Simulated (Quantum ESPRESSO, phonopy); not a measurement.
## Ge: pressure against volume, fitted and tested on a withheld row

System: Ge, 2 Ge in the cell, space group Fd-3m. From the study “Ge (Fd-3m): phonons against volume”.

Method: DFT PBEsol, scalar-relativistic, plane waves, GBRV ultrasoft pseudopotentials (Quantum ESPRESSO 7.5). Settings shared by all rows: cutoff 45 Ry. The q-mesh is coarse, and the expansion can converge slowly with it. This functional closes the gap of a crystal that is a semiconductor, so the runs use smearing; on a Γ-centred mesh partly filled states at the band edge can then soften the optical modes and make the results hang on the k-mesh, which was not tested here. The printed pressures lie 0.15 GPa below −dE/dV of the same runs on average, in a series that spans 5.2 GPa: energy and stress disagree, as they do when the basis is incomplete, so the pressures are not converged.

The table, with one value held back:

| volume (Å³/atom) | pressure (GPa) |
| --- | --- |
| 22.097 | 2.216 |
| 22.439 | ? |
| 22.781 | 0.000 |
| 23.122 | -0.969 |
| 23.464 | -1.861 |
| 23.92 | -2.940 |

**Question.** Fit the rows given and predict the pressure at volume = 22.439 Å³/atom.

**Law.** The bulk modulus is B = −dP/d ln V, and it changes with volume, so the pressure is fitted as a parabola in u = ln(V/23.122). In symbols, P = c0 + c1 u + c2 u², with pressure in GPa.

**Fit.** Least squares on 5 rows gives c0 = -0.96975, c1 = -63.2418 and c2 = 154.226.

| volume (Å³/atom) | u | computed | fit | computed − fit |
| --- | --- | --- | --- | --- |
| 22.097 | -0.045343 | 2.216 | 2.2149 | 0.0011 |
| 22.781 | -0.014858 | 0.000 | 0.0039 | -0.0039 |
| 23.122 | 0 | -0.969 | -0.9698 | 0.0008 |
| 23.464 | 0.014683 | -1.861 | -1.8651 | 0.0041 |
| 23.92 | 0.03393 | -2.940 | -2.9380 | -0.0020 |

At V = 23.122, where u = 0, the slope gives B = −dP/d ln V = 63.2 GPa. The fit crosses zero pressure at u = -0.0148, V = 22.78 Å³/atom.

**Prediction.** At volume = 22.439 Å³/atom, u = -0.029984, so the law predicts 1.0651 GPa. The computed value is 1.057 GPa, 0.0081 below the prediction (0.8 % of it). The row lies between fitted rows, so this is an interpolation. The miss is 3 times the rms residual of the fit, 0.0027.

Wall times in the study that this comes from, which may hold more runs than are used here (Quantum ESPRESSO's pw.x, PBEsol, Ge, cutoff 45 Ry), all on 8 MPI ranks of Arm Neoverse V2, shared host:

| run | atoms | k-mesh | supercell | runs | wall time |
| --- | --- | --- | --- | --- | --- |
| SCF | 2 | 6×6×6 | – | 1 | 1.9 s |
| cell relaxation | 2 | 12×12×12 | – | 1 | 20 s |
| SCF | 2 | 12×12×12 | – | 6 | 5 to 6.3 s each |
| SCF | 16 in the unit cell | 5×5×5 | 2×2×2 | 4 | 6.2 to 6.6 min each |
| SCF | 16 in the unit cell | 6×6×6 | 2×2×2 | 2 | 11 min each |

[Hosts, paths, dates, database ids (printed as entryN), source tags and the programs' standing remarks are cut or masked in the printed files.]

[A step with changed settings may run another functional than the one named; its input shows which.]
